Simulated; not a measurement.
# Lattice dynamics of Rb (Im-3m, 1 atom in the cell)

Aim: the vibrations of Rb (Im-3m, 1 atom in the cell), their spectra, and whether the structure is stable.

Main program and level: unnamed code; DFT PBEsol, scalar-relativistic, plane waves, PAW.

The database entry behind the starting cell lists a temperature near 78 K, so it need not match the best structure at ambient conditions.

## (1) Starting point

It takes space group Im-3m (No. 229, cubic). The conventional cell has a = 5.605 Å, b = 5.605 Å, c = 5.605 Å, α = 90.00°, β = 90.00°, γ = 90.00°. Rb has 8 Rb at 4.85 Å nearest.

## (2) Bringing the structure to rest

The cell and atoms are relaxed, since residual forces and stress would shift the frequencies.

input.yaml reads:

```yaml
crystal:
  lattice:
    - [-2.8025, 2.8025, 2.8025]
    - [2.8025, -2.8025, 2.8025]
    - [2.8025, 2.8025, -2.8025]
  atoms:
    - { symbol: Rb, position: [0.0, 0.0, 0.0] }
kpoints:
  mp_grid: { grid: [14, 14, 14] }
hamiltonian:
  xc: pbesol
scf:
  occupations: { method: gaussian, width: 0.1 }
output:
  forces: true
  stress: true
  eigenvalues: true
  write_density: true
  write_potential: true
  elf: true
  volumetric_format: npy
relax:
  adjacent_minimum: "off"
  f_tol: 0.005
  max_steps: 80
  cell: { stress_tol: 0.05 }
```

Started as:

```sh
dft run input.yaml --threads 4 --pin off --max-ram 7168MiB --backend cpu --events-out ev --progress --plain --runs-dir out
```

Numbers of over 12 decimals in the logs are rounded to 6 here.

The log of the run:

```text
Engine: dft, aarch64-unknown-linux-gnu
Pseudopotentials: kind: paw
Pseudopotential: Rb, paw, valence charge 9, recommended cutoff 420 eV (normal), Rb.paw
Functional definition: PBEsol
  exchange = pbesol_x
  correlation = pbesol_c
Crystal: 1 atoms, lattice volume = 88.043 Å³
Basis set: ecut = 420 eV, 1721 PW (Γ), exchange–correlation on 72×72×72 points (8 copies of the dense FFT grid, shifted against one another)
Bands: 9, of which v1, the nominal top of the filled ones, is band 5 counted from 1 (4 counted from 0)
Symmetry: 48 space group operations
Space group: Im-3m (ITA 229), of the structure as read, at distance tolerance 4.4e-5 Å
k-points: 104 of 2744
Non-local potential: Rb, projectors of the file, l = 0: 3, l = 1: 2, l = 2: 2
PAW form: soft (Blöchl's): semilocal exchange-correlation on the pseudo side does not see the compensation charge
PAW frozen core: Rb, regenerated for the run's functional, and the local potential with it (the file was generated under x = pbe(κ = 0.804, μ = 0.219515), c = pbe(β = 0.066725))
PAW one-centre angular grid: Rb, 110 points (default); XC on 64 Gauss nodes
Initial density: superposition of atomic densities (neutral atoms: chi_scale 0, normalization atom), corrected by the library's trained network
Initial wavefunctions: pseudopotential atomic-orbital guess
Functional: x = pbesol(κ = 0.804, μ = 0.123457), c = pbesol(β = 0.046)
SCF iter   1: F=—  HF=-3216.993524 eV  |F-HF|=—  |Δ(HF+E_count)|=         —  Δρ=6.21e-4  dr2=1.24e-4  ethr=1.77e-3  ⟨swp⟩=7.3  Hψ=7832  notcnv=0
preconditioner: auto → Kerker (q_TF=auto, 1.866 Å⁻¹)  [metal: Δε(μ)=0.011 eV  Ē_g=3.593 eV  σ=0.100 eV  W_gap=0.06  n_scr=12 (ndim 8)  ℏωp=4.0 eV  f_vac=0.000  D(μ)=0.96/eV (n_scr^D=0)]
SCF iter   2: F=—  HF=-3216.994280 eV  |F-HF|=—  |Δ(HF+E_count)|=   7.56e-4  Δρ=2.85e-4  dr2=2.59e-5  ethr=1.38e-6  ⟨swp⟩=3.3  Hψ=2529  notcnv=0
SCF iter   3: F=—  HF=-3216.994293 eV  |F-HF|=—  |Δ(HF+E_count)|=   1.29e-5  Δρ=4.11e-5  dr2=9.15e-7  ethr=2.88e-7  ⟨swp⟩=2.1  Hψ=1375  notcnv=0
SCF iter   4: F=—  HF=-3216.994294 eV  |F-HF|=—  |Δ(HF+E_count)|=   4.70e-7  Δρ=1.45e-5  dr2=2.28e-7  ethr=1.02e-8  ⟨swp⟩=1.8  Hψ=1181  notcnv=0
iter 5 did not close the SCF: its close was put off for the readings that it lacked (scf_convergence_deferred on its scf_iter line)
SCF iter   5: F=-3216.994294 eV  HF=-3216.994294 eV  |F-HF|=3.00e-9  |Δ(HF+E_count)|=   4.49e-8  Δρ=3.19e-6  dr2=2.21e-8  ethr=2.54e-9  ⟨swp⟩=2.5  Hψ=1274  notcnv=0
SCF iter   6: F=-3216.994294 eV  HF=-3216.994294 eV  |F-HF|=1.08e-10  |Δ(HF+E_count)|=  4.87e-10  Δρ=1.28e-6  dr2=2.83e-9  ethr=2.45e-10  ⟨swp⟩=7.6  Hψ=6133  notcnv=0
SCF 1 converged in 6 iterations: F = -3216.994294 eV  dr2 = 2.83e-9
  greatest PAW one-centre occupation: 0.975 electrons in one spin orbital (limit 2), on the Rb atom at site 0 (counted from 0), in its partial waves of l = 0
relax step   1: F+E_penalty+E_count = -3216.99429366 eV  Δ(F+E_penalty+E_count) = +0.000e0 eV  max|allowed force component| = 0.000e0 eV/Å  Δτ_max = 0.0000 Å  P = -0.055 GPa  Ω = 88.043 Å³  (6 SCF iters, dr2 threshold 1.00e-7 eV, accepted)
Crystal: 1 atoms, lattice volume = 87.888 Å³
Initial density: handed on by an earlier stage of this run
Initial wavefunctions: those handed on with the density
iter 1 solved again at ethr=1.78e-9 eV; its pass at ethr=3.10e-3 eV (dr2=1.60e-7 eV) is discarded
SCF iter   1: F=—  HF=-3216.994345 eV  |F-HF|=—  |Δ(HF+E_count)|=         —  Δρ=5.98e-6  dr2=8.63e-8  ethr=1.78e-9  ⟨swp⟩=3.0  Hψ=9030  notcnv=0
preconditioner: auto → Kerker (q_TF=auto, 1.866 Å⁻¹)  [metal: Δε(μ)=0.011 eV  Ē_g=3.596 eV  σ=0.100 eV  W_gap=0.06  n_scr=12 (ndim 8)  ℏωp=4.0 eV  f_vac=0.000  D(μ)=0.96/eV (n_scr^D=0)]
SCF iter   2: F=—  HF=-3216.994345 eV  |F-HF|=—  |Δ(HF+E_count)|=   3.61e-8  Δρ=3.95e-6  dr2=4.20e-8  ethr=9.59e-10  ⟨swp⟩=1.0  Hψ=936  notcnv=0
SCF iter   3: F=-3216.994345 eV  HF=-3216.994345 eV  |F-HF|=2.09e-10  |Δ(HF+E_count)|=   2.14e-8  Δρ=1.31e-6  dr2=2.57e-9  ethr=8.45e-11  ⟨swp⟩=6.4  Hψ=5120  notcnv=0
SCF 2 converged in 3 iterations: F = -3216.994345 eV  dr2 = 2.57e-9
relax step   2: F+E_penalty+E_count = -3216.99434487 eV  Δ(F+E_penalty+E_count) = -5.121e-5 eV  max|allowed force component| = 0.000e0 eV/Å  Δτ_max = 0.0000 Å  P = -0.050 GPa  Ω = 87.888 Å³  energy of the carried Pulay correction = +2.259e-7 eV  (3 SCF iters, dr2 threshold 7.60e-9 eV, accepted)
Crystal: 1 atoms, lattice volume = 86.317 Å³
iter 1 solved again at ethr=1.75e-7 eV; its pass at ethr=3.10e-3 eV (dr2=1.58e-5 eV) is discarded
SCF iter   1: F=—  HF=-3216.994595 eV  |F-HF|=—  |Δ(HF+E_count)|=         —  Δρ=5.63e-5  dr2=6.87e-6  ethr=1.75e-7  ⟨swp⟩=3.0  Hψ=9043  notcnv=0
preconditioner: auto → Kerker (q_TF=auto, 1.872 Å⁻¹)  [metal: Δε(μ)=0.009 eV  Ē_g=3.623 eV  σ=0.100 eV  W_gap=0.05  n_scr=12 (ndim 8)  ℏωp=4.0 eV  f_vac=0.000  D(μ)=0.96/eV (n_scr^D=0)]
SCF iter   2: F=—  HF=-3216.994592 eV  |F-HF|=—  |Δ(HF+E_count)|=   2.85e-6  Δρ=3.64e-5  dr2=3.21e-6  ethr=7.63e-8  ⟨swp⟩=1.0  Hψ=936  notcnv=0
SCF iter   3: F=—  HF=-3216.994591 eV  |F-HF|=—  |Δ(HF+E_count)|=   1.59e-6  Δρ=1.15e-5  dr2=2.07e-7  ethr=3.56e-8  ⟨swp⟩=2.5  Hψ=1390  notcnv=0
SCF iter   4: F=-3216.994591 eV  HF=-3216.994591 eV  |F-HF|=6.75e-9  |Δ(HF+E_count)|=   1.32e-8  Δρ=2.51e-6  dr2=5.58e-9  ethr=7.02e-11  ⟨swp⟩=7.1  Hψ=6026  notcnv=0
SCF 3 converged in 4 iterations: F = -3216.994591 eV  dr2 = 5.58e-9
relax step   3: F+E_penalty+E_count = -3216.99459070 eV  Δ(F+E_penalty+E_count) = -2.458e-4 eV  max|allowed force component| = 0.000e0 eV/Å  Δτ_max = 0.0000 Å  P = +0.001 GPa  Ω = 86.317 Å³  energy of the carried Pulay correction = +2.540e-6 eV  (4 SCF iters, dr2 threshold 6.32e-9 eV, accepted)
Initial wavefunctions: pseudopotential atomic-orbital guess (no wavefunctions were taken with the density)
iter 1 solved again at ethr=9.23e-8 eV; its pass at ethr=3.10e-3 eV (dr2=8.31e-6 eV) is discarded
SCF iter   1: F=—  HF=-3216.994590 eV  |F-HF|=—  |Δ(HF+E_count)|=         —  Δρ=3.78e-6  dr2=6.24e-9  ethr=9.23e-8  ⟨swp⟩=4.0  Hψ=11250  notcnv=0
SCF iter   2: F=—  HF=-3216.994588 eV  |F-HF|=—  |Δ(HF+E_count)|=   1.35e-6  Δρ=2.10e-6  dr2=2.98e-9  ethr=6.93e-11  ⟨swp⟩=2.4  Hψ=1477  notcnv=0
SCF iter   3: F=—  HF=-3216.994588 eV  |F-HF|=—  |Δ(HF+E_count)|=   4.34e-9  Δρ=3.77e-7  dr2=2.70e-10  ethr=3.31e-11  ⟨swp⟩=2.5  Hψ=1411  notcnv=0
SCF iter   4: F=—  HF=-3216.994588 eV  |F-HF|=—  |Δ(HF+E_count)|=  9.05e-11  Δρ=1.67e-7  dr2=2.28e-11  ethr=2.99e-12  ⟨swp⟩=2.5  Hψ=1302  notcnv=0
SCF iter   5: F=-3216.994588 eV  HF=-3216.994588 eV  |F-HF|=4.55e-13  |Δ(HF+E_count)|=  4.55e-13  Δρ=7.12e-8  dr2=2.17e-12  ethr=1.00e-12  ⟨swp⟩=6.4  Hψ=4549  notcnv=0
SCF 4 converged in 5 iterations: F = -3216.994588 eV  dr2 = 2.17e-12
relax step   4: F+E_penalty+E_count = -3216.99458842 eV  Δ(F+E_penalty+E_count) = +2.279e-6 eV  max|allowed force component| = 0.000e0 eV/Å  Δτ_max = 0.0000 Å  P = +0.001 GPa  Ω = 86.317 Å³  stress off target by 1.32e-3 GPa  SCF on the basis re-selected at this cell (its energy is not comparable with the rows above)  (5 SCF iters)
basis re-selected at this cell: Δ(F+E_penalty+E_count) = +2.279e-6 eV, ΔP = -0.000 GPa vs the last step (what re-selecting the basis moved, of the pressure what is left beyond the Pulay correction that the steps carried, after the strain that the cell walked since its last selection, with what the two solves' SCF thresholds leave and, on support functions, any second-order correction that the steps lacked; it is no measure of the basis error at this ecutwfc). This SCF's stress stands 1.32e-3 GPa from its target on what of the cell is left free (relax.cell.stress_tol is 5.00e-2 GPa) and its largest allowed force component is 0.00e0 eV/Å (relax.f_tol is 5.00e-3 eV/Å): [rest of the remark cut]
SCF converged after 5 iterations
Free energy (F): -3216.994588 eV
Harris-Foulkes:  -3216.994588 eV  (|F-HF|=4.55e-13)
Internal energy: -3216.989804 eV  (E = F + TS)
E sigma→0 (E₀):  -3216.992196 eV
Entropy (-TS):   -0.004785 eV (-4.785 meV/atom)
Fermi energy:    2.091806 eV
--- Per-component energies (eV) ---
  E_band       = -116.999749
  E_kinetic    = 190.887574
  E_local      = -699.281924  (includes V_loc(G=0)·N_el)
  E_nonlocal   = 175.168146
  E_hartree    = 194.333532
  E_xc         = -127.779405
  E_vxc        = -134.305314  (∫ρ·V_xc dr)
  E_paw        = -2569.280465  (= ΣΔE_a)
  E_vpaw       = -38.135290  (= ΣTr[D̂ρ^β])
  E_aug_tail   = -0.000001  (compensation charges beyond the density's cutoff)
  E_ewald      = -381.160930
  E_core_change = 0.123671  (= ΣΔE_core)
  E_smearing   = -0.004785  (= −TS)
  E_closure    = -0.000000  (closes the sum)
  Σ components = -3216.994588   (vs F -3216.994588, Δ=0.00e0)
--- Forces (eV/Å), atoms counted from 1 ---
  atom   1  Rb    -0.00000000    -0.00000000    -0.00000000
  max |Σ_I F_I| component: 3.29e-32 eV/Å
--- Stress (GPa, compression-positive) ---
        0.001321      -0.000000      -0.000000
       -0.000000       0.001321       0.000000
        0.000000      -0.000000       0.001321
  P = ⅓ Tr σ = 0.0013 GPa (0.013 kbar)
--- Band table (eV; the first three rows and the last of 104) ---
  k-point 0: bands = ["-26.7285", "-10.7674", "-10.7674", "-10.7674", "0.0514", "5.8275", "5.8275", "5.8275", "6.8113"]
  k-point 1: bands = ["-26.7282", "-10.7734", "-10.7694", "-10.7674", "0.1148", "5.7364", "5.7369", "5.8866", "6.6571"]
  k-point 2: bands = ["-26.7275", "-10.7898", "-10.7747", "-10.7675", "0.3021", "5.3900", "5.5170", "6.0626", "6.5322"]
  k-point 103: bands = ["-26.7187", "-10.8500", "-10.8500", "-10.8500", "3.3270", "3.3270", "5.4740", "5.4740", "5.4740"]
--- Relaxed structure (3 steps of the walk, 3 accepted, 1 SCFs on fresh bases) ---
  F+E_penalty+E_count = -3216.99458842 eV   max|allowed force component| = 0.000e0 eV/Å   (the final SCF, on the basis selected at the relaxed cell)
  cell:  # Å, volume = 86.3168 Å³
    - [-2.784059, 2.784059, 2.784059]
    - [2.784059, -2.784059, 2.784059]
    - [2.784059, 2.784059, -2.784059]
  atoms:
    - { symbol: Rb, position: [0.0, 0.0, 0.0] }
```

Elapsed: 5.9 s, on 4 threads of Arm Neoverse V1, shared host; peak memory 0.43 GiB; 22 s of CPU time.

Relaxation path:

| step | energy less that of the first step (eV) | largest force component (eV/Å) | pressure (GPa) | volume (Å³) |
| --- | --- | --- | --- | --- |
| 1 | 0.0000 | 0.0000 | -0.06 | 88.04 |
| 2 | -0.0001 | 0.0000 | -0.05 | 87.89 |
| 3 | -0.0003 | 0.0000 | 0.00 | 86.32 |
| 4* | -0.0003 | 0.0000 | 0.00 | 86.32 |

Relaxation steps marked * repeat the geometry before them on a plane-wave basis chosen anew for their cell, so energy and pressure can jump there.

| conventional cell, symmetrised | before | after | change |
| --- | --- | --- | --- |
| a (Å) | 5.605 | 5.568 | -0.7 % |
| b (Å) | 5.605 | 5.568 | -0.7 % |
| c (Å) | 5.605 | 5.568 | -0.7 % |
| volume (Å³/atom) | 88.04 | 86.32 | -2.0 % |

The relaxed structure:

```xyz
1
Lattice="-2.7841 2.7841 2.7841 2.7841 -2.7841 2.7841 2.7841 2.7841 -2.7841" Properties=species:S:1:pos:R:3 pbc="T T T"
Rb    0.0000    0.0000    0.0000
```

This step gave:

| Quantity | Value |
| --- | --- |
| pressure | 0.001321 GPa |
| volume per atom | 86.32 Å³ |
| gap on the k-mesh | 0 eV |

Electrostatic potential energy in the ac plane of the conventional cell at fractional y = 0.000, with atoms of Rb within 0.2 Å of it. With pseudopotentials it is smooth inside the atoms' cores, unlike the true potential.

Ten even steps from '0' (-88 eV) to '9' (4 eV), each cell a mean:
```
017999999999840
368999999999974
889999999999998
999999999999999
999999999999999
999999999999999
999999999999999
999999999999999
999999999999999
999999999999999
999999999999999
999999999999999
689999999999987
148999999999861
016999999999830
```
Columns run along a (5.6 Å; values clipped at the 3rd and 97th percentile), rows up along c (5.6 Å), edges of the conventional cell, whose origin can differ from the input's. Atoms in or near the plane, at fractional coordinates: Rb at (0.00, 0.00).

ELF in the ac plane of the conventional cell at fractional y = 0.000, with atoms of Rb within 0.2 Å of it. It is the smooth field of the valence electrons, not physical close to the nuclei.

Values, 15 rows by 15 columns, each cell a mean:
```
0.37 0.73 0.84 0.55 0.12 0.06 0.20 0.37 0.29 0.10 0.06 0.33 0.77 0.84 0.54
0.82 0.85 0.75 0.37 0.08 0.08 0.25 0.40 0.33 0.14 0.05 0.19 0.61 0.84 0.84
0.79 0.70 0.45 0.15 0.06 0.13 0.32 0.44 0.39 0.21 0.07 0.08 0.30 0.61 0.77
0.36 0.26 0.13 0.06 0.09 0.23 0.39 0.46 0.44 0.32 0.14 0.06 0.08 0.19 0.33
0.06 0.06 0.06 0.10 0.22 0.36 0.43 0.45 0.45 0.40 0.29 0.14 0.07 0.05 0.06
0.10 0.12 0.17 0.27 0.37 0.42 0.43 0.42 0.42 0.43 0.40 0.32 0.21 0.14 0.10
0.28 0.31 0.36 0.42 0.45 0.44 0.41 0.39 0.40 0.42 0.45 0.44 0.39 0.33 0.29
0.36 0.38 0.42 0.46 0.46 0.44 0.40 0.39 0.39 0.42 0.45 0.46 0.44 0.40 0.37
0.19 0.22 0.28 0.37 0.42 0.43 0.42 0.40 0.41 0.43 0.43 0.39 0.32 0.25 0.20
0.06 0.07 0.10 0.18 0.31 0.40 0.43 0.44 0.44 0.42 0.36 0.23 0.13 0.08 0.06
0.13 0.09 0.06 0.06 0.15 0.31 0.42 0.46 0.45 0.37 0.22 0.09 0.06 0.08 0.12
0.59 0.46 0.24 0.07 0.06 0.18 0.37 0.46 0.42 0.27 0.10 0.06 0.15 0.37 0.55
0.85 0.81 0.61 0.24 0.06 0.10 0.28 0.42 0.36 0.17 0.06 0.13 0.45 0.75 0.84
0.68 0.83 0.81 0.46 0.09 0.07 0.22 0.38 0.31 0.12 0.06 0.26 0.70 0.85 0.73
0.18 0.68 0.85 0.59 0.13 0.06 0.19 0.36 0.28 0.10 0.06 0.36 0.79 0.82 0.37
```
Columns run along a (5.6 Å), rows up along c (5.6 Å), edges of the conventional cell, whose origin can differ from the input's. Atoms in or near the plane, at fractional coordinates: Rb at (0.00, 0.00).

Valence density in the ac plane of the conventional cell at fractional y = 0.000, with atoms of Rb within 0.2 Å of it. It is the smooth field of the valence electrons, not physical close to the nuclei.

Ten even steps from '_' (0.0 e/Å³) to '@' (2.0 e/Å³), each cell a mean:
```
%%@@==..________________::##@@
%%**::__________________..==##
--..______________________..::
______________________________
______________________________
______________________________
______________________________
______________________________
______________________________
______________________________
______________________________
..__________________________..
++--..____________________::==
@@%%--__________________..**@@
**@@++..________________--%%%%
```
Columns run along a (5.6 Å), rows up along c (5.6 Å), edges of the conventional cell, whose origin can differ from the input's. Atoms in or near the plane, at fractional coordinates: Rb at (0.00, 0.00).

In this step the volume went from 88.04 to 86.32 Å³/atom.

## (3) Tight relaxation

Phonons need a cell at rest on their own settings, so the relaxation is repeated with tight tolerances on forces and stress, using the mesh and the filling of the phonon run that follows.

input.yaml reads:

```yaml
crystal:
  lattice:
    - [-2.7840585533, 2.7840585533, 2.7840585533]
    - [2.7840585533, -2.7840585533, 2.7840585533]
    - [2.7840585533, 2.7840585533, -2.7840585533]
  atoms:
    - { symbol: Rb, position: [0.0, 0.0, 0.0] }
kpoints:
  mp_grid: { grid: [16, 16, 16] }
hamiltonian:
  xc: pbesol
scf:
  occupations: { method: methfessel_paxton, width: 0.2 }
output:
  forces: true
  stress: true
  eigenvalues: true
relax:
  adjacent_minimum: "off"
  f_tol: 0.001
  max_steps: 60
  cell: { stress_tol: 0.01 }
```

The log of the run:

```text
[...]
Crystal: 1 atoms, lattice volume = 86.317 Å³
Basis set: ecut = 420 eV, 1721 PW (Γ), exchange–correlation on 72×72×72 points (8 copies of the dense FFT grid, shifted against one another)
Bands: 9, of which v1, the nominal top of the filled ones, is band 5 counted from 1 (4 counted from 0)
Symmetry: 48 space group operations
[...]
k-points: 145 of 4096
[...]
P = ⅓ Tr σ = -0.0016 GPa (-0.016 kbar)
--- Band table (eV; the first three rows and the last of 145) ---
[...]
--- Relaxed structure (1 steps of the walk, 1 accepted, 1 SCFs on fresh bases) ---
[...]
cell:  # Å, volume = 86.3168 Å³
    - [-2.7840585533, 2.7840585533, 2.7840585533]
    - [2.7840585533, -2.7840585533, 2.7840585533]
    - [2.7840585533, 2.7840585533, -2.7840585533]
  atoms:
    - { symbol: Rb, position: [0.0, 0.0, 0.0] }
[key lines of the parts left out:]
SCF converged after 6 iterations
Free energy (F): -3216.992497 eV
Fermi energy:    2.102262 eV
```

Wall time 4.3 s (4 threads); peak memory 0.45 GiB.

Little changed from the start: no atom moved by 0.005 Å and no cell edge by 0.1 %.

Numbers from this step:

```
pressure : -0.001576 GPa
```

The forces vanish by symmetry and the pressure is -0.002 GPa, within the tolerances set. The cell now holds 86.32 Å³/atom.

(Part 1 of 2 ends here.)

[Logs are printed without paths, hosts, clocks, repeated set-up lines and the standing remarks that a program may print on its own settings, such as how far it seeks lower states.]

[Hosts, paths, dates, database ids (printed as entryN), source tags and the programs' standing remarks are cut or masked in the printed files.]
